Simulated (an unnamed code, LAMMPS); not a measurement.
**A ladder of settings on glassy 63ZnO-37GeO2 (mol %) (102 atoms)**

Aim: see how far forces, energy, pressure and gap of glassy 63ZnO-37GeO2 (mol %) (102 atoms) move when the settings change, and what each change costs. A setting counts as converged where the r.m.s. difference of forces stays under 1 % of the r.m.s. force.

Program: the unnamed code. Level of theory: Kohn-Sham DFT, PBE, PAW (set soft_2), plane waves. Results are calculated unless marked as measured.

## 1. The starting structure

The cell holds 102 atoms: 27 Zn, 16 Ge and 59 O. Cell: a = 11.178 Å, b = 11.178 Å, c = 11.178 Å, α = 90.0°, β = 90.0°, γ = 90.0°. 102 atoms (27 Zn, 16 Ge, 59 O) placed at random at 4.43 g/cm³, melted at 4000 K for 10 ps at fixed volume with the Morse and Coulomb pair potential with partial charges (Pedone, Malavasi, Menziani, Cormack and Segre, J. Phys. Chem. B 110, 11780 (2006)). Quenched from 4000 K to 300 K at 50 K/ps and fixed volume, held 10 ps at zero pressure, then minimised at fixed cell.

Before any run, some limits are plain. The quench rate of 50 K/ps is many orders above laboratory rates, so the cell is likely richer in defects and strain than a real sample. The starting topology of bonds comes from the classical model, and needn't be the one that DFT or experiment would give. Sampling is at Γ alone, for a cell whose shortest periodic width is 11 Å.

## 2. How the cell was made

A classical potential supplies the starting structure, since it reaches far longer times than DFT.

This step: classical MD, Morse and Coulomb pair potential with partial charges (Pedone, Malavasi, Menziani, Cormack and Segre, J. Phys. Chem. B 110, 11780 (2006)) (LAMMPS 22 Jul 2025 - Update 4).

Contents of in.lmp:

```
# melt-quench of Zn27Ge16O59
units metal
atom_style charge
boundary p p p
region box block 0 11.3240 0 11.3240 0 11.3240
create_box 3 box
mass 1 65.3800   # Zn
mass 2 72.6300   # Ge
mass 3 15.9990   # O
create_atoms 1 random 27 440723 NULL overlap 1.5 maxtry 2000
create_atoms 2 random 16 440730 NULL overlap 1.5 maxtry 2000
create_atoms 3 random 59 440737 NULL overlap 1.5 maxtry 2000
pair_style hybrid/overlay pedone 5.5 coul/long 8.0
pair_coeff * * coul/long
pair_coeff 1 3 pedone 0.001221 3.150679 2.851850 1   # Zn-O
pair_coeff 2 3 pedone 0.158118 2.294230 2.261313 5   # Ge-O
pair_coeff 3 3 pedone 0.042395 1.379316 3.618701 22   # O-O
set type 1 charge 1.2
set type 2 charge 2.4
set type 3 charge -1.2
kspace_style pppm 1.0e-4
neigh_modify delay 0 every 1 check yes
thermo_style custom step time temp pe press density
thermo_modify norm yes
timestep 0.002
thermo 100
min_style cg
minimize 1e-4 1e-4 200 2000
reset_timestep 0
velocity all create 4000 440724 mom yes dist gaussian
fix lim all nve/limit 0.05
fix lan all langevin 4000 4000 0.2 440725 zero yes
thermo 500
run 1000 post no
# [... 10 lines left out ...]
thermo 1666
fix md all npt temp 300 300 0.2 iso 0 0 2
run 5000 post no
unfix md
thermo 100
min_style cg
minimize 0 1e-3 2000 20000
write_dump all custom glass.dump id type xs ys zs modify sort id
```

On the command line:

```bash
lmp -in in.lmp -log none -nocite
```

Numbers of over 12 decimals in the logs are rounded to 6 here.

Output:

```text
LAMMPS (22 Jul 2025 - Update 4)
Created orthogonal box = (0 0 0) to (11.324 11.324 11.324)
Created 27 atoms
Created 16 atoms
Created 59 atoms
PPPM initialization ...
  G vector (1/distance) = 0.37891611
  grid = 12 12 12
  estimated relative force accuracy = 5.7334242e-05
   Step          Time           Temp          PotEng         Press         Density
         0   0              0             -2.7314883      589248.13      4.4269455
        69   0.138          0             -11.849523     -7412.4965      4.4269455
Minimization stats:
  Stopping criterion = energy tolerance
[... 37 lines left out ...]
     46648   93.296         281.42225     -12.000562      4047.3719      4.659575
     48000   96             283.4316      -11.994732     -9521.1532      4.6028485
   Step          Time           Temp          PotEng         Press         Density
     48000   96             283.4316      -11.994728     -9518.2983      4.6028485
     48017   96.034         283.4316      -12.034151     -8481.7348      4.6028485
Minimization stats:
  Stopping criterion = linesearch alpha is zero
  Energy initial, next-to-last, final =
     -11.9947279301045  -12.0341506726825  -12.0341506726825
  Force two-norm initial, final = 12.71716 0.6757969
  Iterations, force evaluations = 17 67
```

## 3. Plane-wave single point

This run is the reference for what follows, at a cutoff of 420 eV.

Contents of input.yaml:

```yaml
crystal:
  lattice:
    - [11.17787, 0.0, 0.0]
    - [0.0, 11.17787, 0.0]
    - [0.0, 0.0, 11.17787]
  atoms:
    - { symbol: Zn, position: [0.41333, 0.29616, 0.2425] }
    - { symbol: Zn, position: [0.5357, 0.80023, 0.32437] }
    - { symbol: Zn, position: [0.77553, 0.52104, 0.07204] }
    - { symbol: Zn, position: [0.75978, 0.06455, 0.47162] }
    - { symbol: Zn, position: [0.39697, 0.1847, 0.50067] }
    - { symbol: Zn, position: [0.48569, 0.31203, 0.97836] }
    - { symbol: Zn, position: [0.79711, 0.82037, 0.63665] }
    - { symbol: Zn, position: [0.25826, 0.4936, 0.24371] }
    - { symbol: Zn, position: [0.23009, 0.87837, 0.23639] }
    - { symbol: Zn, position: [0.98238, 0.44276, 0.36348] }
    - { symbol: Zn, position: [0.06592, 0.03013, 0.09418] }
    - { symbol: Zn, position: [0.27, 0.37587, 0.45242] }
    - { symbol: Zn, position: [0.90288, 0.59671, 0.57261] }
    - { symbol: Zn, position: [0.65432, 0.29807, 0.39832] }
    - { symbol: Zn, position: [0.81511, 0.65103, 0.80313] }
    - { symbol: Zn, position: [0.01229, 0.23148, 0.95796] }
    - { symbol: Zn, position: [0.30621, 0.3277, 0.72845] }
    - { symbol: Zn, position: [0.57254, 0.71088, 0.56353] }
    - { symbol: Zn, position: [0.08914, 0.83669, 0.6255] }
    - { symbol: Zn, position: [0.58127, 0.12711, 0.22612] }
    - { symbol: Zn, position: [0.04195, 0.66616, 0.32333] }
    - { symbol: Zn, position: [0.71217, 0.57422, 0.3726] }
    - { symbol: Zn, position: [0.00866, 0.49122, 0.08182] }
    - { symbol: Zn, position: [0.13783, 0.19054, 0.32033] }
    - { symbol: Zn, position: [0.31568, 0.62416, 0.72612] }
    - { symbol: Zn, position: [0.0388, 0.93488, 0.37584] }
    - { symbol: Zn, position: [0.8417, 0.79936, 0.39392] }
    - { symbol: Ge, position: [0.71441, 0.38792, 0.82668] }
    - { symbol: Ge, position: [0.62056, 0.89814, 0.09727] }
    - { symbol: Ge, position: [0.08055, 0.51471, 0.82482] }
    - { symbol: Ge, position: [0.27195, 0.11713, 0.8692] }
    - { symbol: Ge, position: [0.71587, 0.11483, 0.91529] }
    - { symbol: Ge, position: [0.51667, 0.55429, 0.15626] }
    - { symbol: Ge, position: [0.52576, 0.44902, 0.60101] }
    - { symbol: Ge, position: [0.93692, 0.93423, 0.86349] }
    - { symbol: Ge, position: [0.88572, 0.29096, 0.59969] }
    - { symbol: Ge, position: [0.43125, 0.85347, 0.86423] }
    - { symbol: Ge, position: [0.90007, 0.78523, 0.10788] }
    - { symbol: Ge, position: [0.87318, 0.24859, 0.20435] }
    - { symbol: Ge, position: [0.57059, 0.99384, 0.67662] }
    - { symbol: Ge, position: [0.13323, 0.11683, 0.59747] }
    - { symbol: Ge, position: [0.28101, 0.69753, 0.4689] }
    - { symbol: Ge, position: [0.25168, 0.68543, 0.00163] }
    - { symbol: O, position: [0.24718, 0.31993, 0.28489] }
    - { symbol: O, position: [0.13658, 0.02472, 0.25484] }
    - { symbol: O, position: [0.96436, 0.89285, 0.01226] }
    - { symbol: O, position: [0.25638, 0.54892, 0.435] }
    - { symbol: O, position: [0.91212, 0.64048, 0.06339] }
    - { symbol: O, position: [0.5312, 0.86027, 0.97838] }
    - { symbol: O, position: [0.3477, 0.98375, 0.86795] }
    - { symbol: O, position: [0.15037, 0.12033, 0.96276] }
    - { symbol: O, position: [0.13481, 0.62327, 0.92247] }
    - { symbol: O, position: [0.56506, 0.94829, 0.23146] }
    - { symbol: O, position: [0.96194, 0.79918, 0.24686] }
    - { symbol: O, position: [0.34542, 0.72544, 0.87852] }
    - { symbol: O, position: [0.97054, 0.57995, 0.74309] }
    - { symbol: O, position: [0.68068, 0.03415, 0.0391] }
    - { symbol: O, position: [0.75029, 0.8167, 0.11099] }
    - { symbol: O, position: [0.22371, 0.81168, 0.0798] }
    - { symbol: O, position: [0.12185, 0.98251, 0.52851] }
    - { symbol: O, position: [0.59568, 0.39989, 0.72932] }
    - { symbol: O, position: [0.21283, 0.151, 0.72628] }
    - { symbol: O, position: [0.18636, 0.76756, 0.36591] }
    - { symbol: O, position: [0.4209, 0.75494, 0.44865] }
    - { symbol: O, position: [0.76761, 0.23044, 0.52093] }
    - { symbol: O, position: [0.9759, 0.26935, 0.31821] }
    - { symbol: O, position: [0.99609, 0.18474, 0.61482] }
    - { symbol: O, position: [0.87174, 0.97508, 0.38742] }
    - { symbol: O, position: [0.69363, 0.9575, 0.59396] }
    - { symbol: O, position: [0.04113, 0.39997, 0.92124] }
    - { symbol: O, position: [0.69154, 0.26692, 0.92197] }
    - { symbol: O, position: [0.82812, 0.33234, 0.73641] }
    - { symbol: O, position: [0.94126, 0.1573, 0.10242] }
    - { symbol: O, position: [0.75694, 0.5147, 0.89581] }
    - { symbol: O, position: [0.50434, 0.21256, 0.36865] }
    - { symbol: O, position: [0.67441, 0.74238, 0.41414] }
    - { symbol: O, position: [0.36075, 0.24497, 0.8733] }
    - { symbol: O, position: [0.9479, 0.41506, 0.53647] }
    [... 18 atom lines left out ...]
    - { symbol: O, position: [0.86028, 0.07028, 0.87254] }
    - { symbol: O, position: [0.44164, 0.46784, 0.25922] }
    - { symbol: O, position: [0.46574, 0.07246, 0.60572] }
    - { symbol: O, position: [0.94172, 0.77651, 0.5475] }
    - { symbol: O, position: [0.22667, 0.72419, 0.6111] }
    - { symbol: O, position: [0.73093, 0.65728, 0.64716] }
kpoints:
  mp_grid: { grid: [1, 1, 1] }
hamiltonian:
  xc: pbe
scf:
  occupations: { method: fixed }
output:
  forces: true
  stress: true
  populations: true
  dos:
    method: { smearing: { sigma: 0.15 } }
    de: 0.1
    projected: { site_lists: { Ge: [Ge], O: [O], Zn: [Zn] } }
  eigenvalues: true
  write_density: true
  write_potential: true
  volumetric_format: npy
```

On the command line:

```bash
dft run input.yaml --threads 4 --pin off --max-ram 8192MiB --backend cpu --events-out ev --progress --plain --runs-dir out
```

Output:

```text
Engine: dft, x86_64-unknown-linux-gnu
Pseudopotentials: kind: paw
Pseudopotential: Zn, paw, valence charge 12, recommended cutoff 420 eV (normal), Zn.paw
Pseudopotential: Ge, paw, valence charge 14, recommended cutoff 420 eV (normal), Ge.paw
Pseudopotential: O, paw, valence charge 6, recommended cutoff 420 eV (normal), O.paw
[... 5 lines on functional and potentials left out ...]
Crystal: 102 atoms, lattice volume = 1396.616 Å³
Basis set: ecut = 420 eV, 27201 PW (Γ), exchange–correlation on 150×150×150 points (8 copies of the dense FFT grid, shifted against one another)
Bands: 553, of which v1, the nominal top of the filled ones, is band 451 counted from 1 (450 counted from 0)
Symmetry: 1 space group operations
Space group: P1 (ITA 1), of the structure as read, at distance tolerance 1.1e-4 Å
k-points: 1
[... 7 lines on functional and potentials left out ...]
Initial density: superposition of atomic densities (neutral atoms: chi_scale 0, normalization atom), corrected by the library's trained network
Initial wavefunctions: pseudopotential atomic-orbital guess
Functional: x = pbe(κ = 0.804, μ = 0.219515), c = pbe(β = 0.066725)
SCF iter   1: F=—  HF=-191802.614705 eV  |F-HF|=—  |Δ(HF+E_count)|=         —  Δρ=2.78e-3  dr2=1.65e-1  ethr=1.77e-3  ⟨swp⟩=5.0  Hψ=1894  notcnv=0  defer=100
preconditioner: auto → Resta (q_TF=auto, 2.537 Å⁻¹)  ε∞=4.3  [insulator: Δε(μ)=0.857 eV  Ē_g=16.429 eV  n_scr=388 (ndim 8)  ℏωp=29.8 eV  f_vac=0.171  ε∞_Penn≈4.3]
SCF iter   2: F=—  HF=-191802.603216 eV  |F-HF|=—  |Δ(HF+E_count)|=   1.15e-2  Δρ=1.41e-3  dr2=3.97e-2  ethr=1.83e-5  ⟨swp⟩=2.0  Hψ=1009  notcnv=0  defer=100
SCF iter   3: F=—  HF=-191802.599976 eV  |F-HF|=—  |Δ(HF+E_count)|=   3.24e-3  Δρ=6.67e-4  dr2=1.31e-2  ethr=4.40e-6  ⟨swp⟩=2.0  Hψ=777  notcnv=0  defer=100
SCF iter   4: F=—  HF=-191802.597979 eV  |F-HF|=—  |Δ(HF+E_count)|=   2.00e-3  Δρ=2.69e-4  dr2=1.05e-3  ethr=1.45e-6  ⟨swp⟩=2.0  Hψ=795  notcnv=0  defer=100
SCF iter   5: F=—  HF=-191802.598075 eV  |F-HF|=—  |Δ(HF+E_count)|=   9.62e-5  Δρ=1.60e-4  dr2=3.36e-4  ethr=1.17e-7  ⟨swp⟩=2.0  Hψ=833  notcnv=0  defer=100
SCF iter   6: F=—  HF=-191802.598093 eV  |F-HF|=—  |Δ(HF+E_count)|=   1.82e-5  Δρ=4.28e-5  dr2=2.81e-5  ethr=3.73e-8  ⟨swp⟩=2.0  Hψ=798  notcnv=0  defer=97
SCF iter   7: F=—  HF=-191802.595868 eV  |F-HF|=—  |Δ(HF+E_count)|=   2.22e-3  Δρ=2.72e-5  dr2=8.88e-6  ethr=3.12e-9  ⟨swp⟩=2.0  Hψ=962  notcnv=0  defer=96
SCF iter   8: F=—  HF=-191802.595873 eV  |F-HF|=—  |Δ(HF+E_count)|=   4.60e-6  Δρ=9.95e-6  dr2=1.53e-6  ethr=9.84e-10  ⟨swp⟩=2.0  Hψ=833  notcnv=0  defer=96
SCF iter   9: F=—  HF=-191802.595874 eV  |F-HF|=—  |Δ(HF+E_count)|=   1.43e-6  Δρ=5.61e-6  dr2=4.14e-7  ethr=1.70e-10  ⟨swp⟩=2.0  Hψ=903  notcnv=0  defer=97
SCF iter  10: F=-191802.595874 eV  HF=-191802.595874 eV  |F-HF|=2.67e-8  |Δ(HF+E_count)|=   9.50e-8  Δρ=2.33e-6  dr2=7.49e-8  ethr=1.11e-11  ⟨swp⟩=14.0  Hψ=4451  notcnv=0
SCF 1 converged in 10 iterations: F = -191802.595874 eV  dr2 = 7.49e-8
  greatest PAW one-centre occupation: 0.999 electrons in one spin orbital (limit 2), on the Ge atom at site 34 (counted from 0), in its partial waves of l = 2
SCF converged after 10 iterations
Free energy (F): -191802.595874 eV
Harris-Foulkes:  -191802.595874 eV  (|F-HF|=2.67e-8)
Internal energy: -191802.595874 eV  (E = F + TS)
E sigma→0 (E₀):  -191802.595874 eV
Fermi energy:    5.845773 eV
--- Per-component energies (eV) ---
  E_band       = -3665.155095
  E_kinetic    = 15681.735695
  E_local      = -124317.656371  (includes V_loc(G=0)·N_el)
  E_nonlocal   = 26411.248809
  E_hartree    = 52360.360039
  E_xc         = -9205.481539
  E_vxc        = -7918.966477  (∫ρ·V_xc dr)
  E_paw        = -91254.281392  (= ΣΔE_a)
  E_vpaw       = -18242.357763  (= ΣTr[D̂ρ^β])
  E_aug_tail   = 0.141913  (compensation charges beyond the density's cutoff)
  E_ewald      = -61478.663029
  E_smearing   = -0.000000  (= −TS)
  E_closure    = 0.000000  (closes the sum)
  Σ components = -191802.595874   (vs F -191802.595874, Δ=0.00e0)
--- Forces (eV/Å), atoms counted from 1 ---
  atom   1  Zn     0.29579803     0.34126480    -0.94380731
  atom   2  Zn    -0.28381666    -0.68012539    -0.62364388
  atom   3  Zn    -1.34728016    -0.04772908     0.56270822
  atom   4  Zn     1.01193847     0.06876817     0.25016041
  atom   5  Zn     0.97642244    -1.07266568     0.14389372
  atom   6  Zn     0.00863533     0.56411582     1.16247035
  atom   7  Zn    -0.02667657     0.76078375     0.13908101
  atom   8  Zn     0.30111786     1.07799176    -0.67611334
  atom   9  Zn     0.25266875    -1.00023528    -0.88655844
  atom  10  Zn    -0.17605201    -0.78227928     0.00604821
  atom  11  Zn     0.01560522    -0.41643926     0.07670870
  atom  12  Zn    -0.08282428     1.09704744     0.09968049
  atom  13  Zn    -0.05698620    -0.40079617    -0.01163703
  atom  14  Zn     0.06815424     0.48825058     0.38214092
[...]
atom 101  O     -0.58114013     0.49169191     1.65278924
  atom 102  O     -0.00311600    -0.10560532    -0.13151623
  max |Σ_I F_I| component: 8.65e-5 eV/Å
--- Stress (GPa, compression-positive) ---
        5.764605      -0.302347      -0.043618
       -0.302347       6.208891      -0.654114
       -0.043618      -0.654114       7.216871
  P = ⅓ Tr σ = 6.3968 GPa (63.968 kbar)
--- Band table (eV) ---
  k-point 0: bands = ["-19.7012", "-19.6957", "-19.6694", "-19.5913", [... 537 levels ...], "14.5957", "14.6595", "14.6961", "14.7482", "14.8110", "14.8389", "14.8704", "14.9292", "14.9482", "15.0061", "15.0365", "15.0927"]
--- Löwdin populations: 102 sites ---
  site symbol       q [e]
     0     Zn     10.5635
     1     Zn     10.5151
     2     Zn     10.5182
[...]
101      O      7.2173
  spilling = 0.007159 (of n_electrons = 902.000000)
```

The job ended after 35 s (4 threads of Intel Xeon Platinum 8488C (Sapphire Rapids), shared host; peak memory 2.3 GiB).

The column dr2 measures how far the density is from self-consistency, as an energy; F and HF (Harris–Foulkes) agree once it is small.

Numbers from this run:

- free energy: -191802.5959 eV
- free energy per atom: -1880.4176 eV/atom
- SCF cycles: 10
- pressure: 6.397 GPa
- r.m.s. force component: 0.8335 eV/Å
- longest force: 2.774 eV/Å
- Fermi energy: 5.846 eV
- gap (highest filled to lowest empty level): 0.6579 eV
- spilling of the projection: 0.007159

The r.m.s. force component of 0.83 eV/Å and the pressure of 6.4 GPa set the scale for the differences below.

## 4. Functional LDA

LDA has no gradient correction and tends to overbind.

This step: Kohn-Sham DFT, LDA, PAW (set soft_2), plane waves (unnamed code).

input.yaml, the sections that differ from step 3:

```yaml
hamiltonian:
  xc: lda
output:
  forces: true
  stress: true
  populations: true
  dos:
    method: { smearing: { sigma: 0.08 } }
    de: 0.1
    projected: { site_lists: { Ge: [Ge], O: [O], Zn: [Zn] } }
  eigenvalues: true
# crystal, kpoints, scf: as in step 3
```

Output:

```text
[...]
Crystal: 102 atoms, lattice volume = 1396.616 Å³
Basis set: ecut = 420 eV, 27201 PW (Γ)
Bands: 553, of which v1, the nominal top of the filled ones, is band 451 counted from 1 (450 counted from 0)
Symmetry: 1 space group operations
[...]
k-points: 1
[...]
SCF iter   1: F=—  HF=-187852.392780 eV  |F-HF|=—  |Δ(HF+E_count)|=         —  Δρ=1.63e-2  dr2=3.31e0  ethr=1.77e-3  ⟨swp⟩=5.0  Hψ=1896  notcnv=0  defer=100
[...]
SCF iter  10: F=—  HF=-187851.454277 eV  |F-HF|=—  |Δ(HF+E_count)|=   3.89e-7  Δρ=7.79e-6  dr2=7.80e-7  ethr=1.41e-10  ⟨swp⟩=2.0  Hψ=908  notcnv=0  defer=96
SCF iter  11: F=-187851.454277 eV  HF=-187851.454277 eV  |F-HF|=1.05e-8  |Δ(HF+E_count)|=   1.27e-7  Δρ=1.43e-6  dr2=4.37e-8  ethr=1.11e-11  ⟨swp⟩=11.0  Hψ=2849  notcnv=0
SCF 1 converged in 11 iterations: F = -187851.454277 eV  dr2 = 4.37e-8
[...]
SCF converged after 11 iterations
Free energy (F): -187851.454277 eV
[...]
Internal energy: -187851.454277 eV  (E = F + TS)
E sigma→0 (E₀):  -187851.454277 eV
Fermi energy:    5.414328 eV
[...]
Σ components = -187851.454277   (vs F -187851.454277, Δ=0.00e0)
--- Forces (eV/Å), atoms counted from 1 ---
  atom   1  Zn     0.37069868     0.40993892    -0.81295614
  atom   2  Zn    -0.19638067    -0.86294663    -0.67449588
  atom   3  Zn    -1.10590972    -0.10144176     0.59161979
  atom   4  Zn     1.23532222    -0.00496347     0.39733333
[...]
atom 102  O      0.29983881     0.28817328    -0.09383664
  max |Σ_I F_I| component: 2.52e-4 eV/Å
--- Stress (GPa, compression-positive) ---
       -3.475181      -0.223276       0.143394
       -0.223276      -3.786502      -0.523483
        0.143394      -0.523483      -2.445661
  P = ⅓ Tr σ = -3.2358 GPa (-32.358 kbar)
--- Band table (eV) ---
[...]
--- Löwdin populations: 102 sites ---
  site symbol       q [e]
     0     Zn     10.5778
     1     Zn     10.5312
     2     Zn     10.5358
[...]
101      O      7.1918
  spilling = 0.007528 (of n_electrons = 902.000000)
```

Run time: 33 s. Hardware: 4 threads; peak memory 2.2 GiB; 2 min of CPU time.

Forces differ from the reference by 165 meV/Å r.m.s., 20 % of their size; the pressure by -9.6 GPa and the gap by -0.10 eV.

[end of part 1 of 3]

[Logs are printed without paths, hosts, clocks, repeated set-up lines and the standing remarks that a program may print on its own settings, such as how far it seeks lower states.]

[Hosts, paths, dates, database ids (printed as entryN), source tags and the programs' standing remarks are cut or masked in the printed files.]
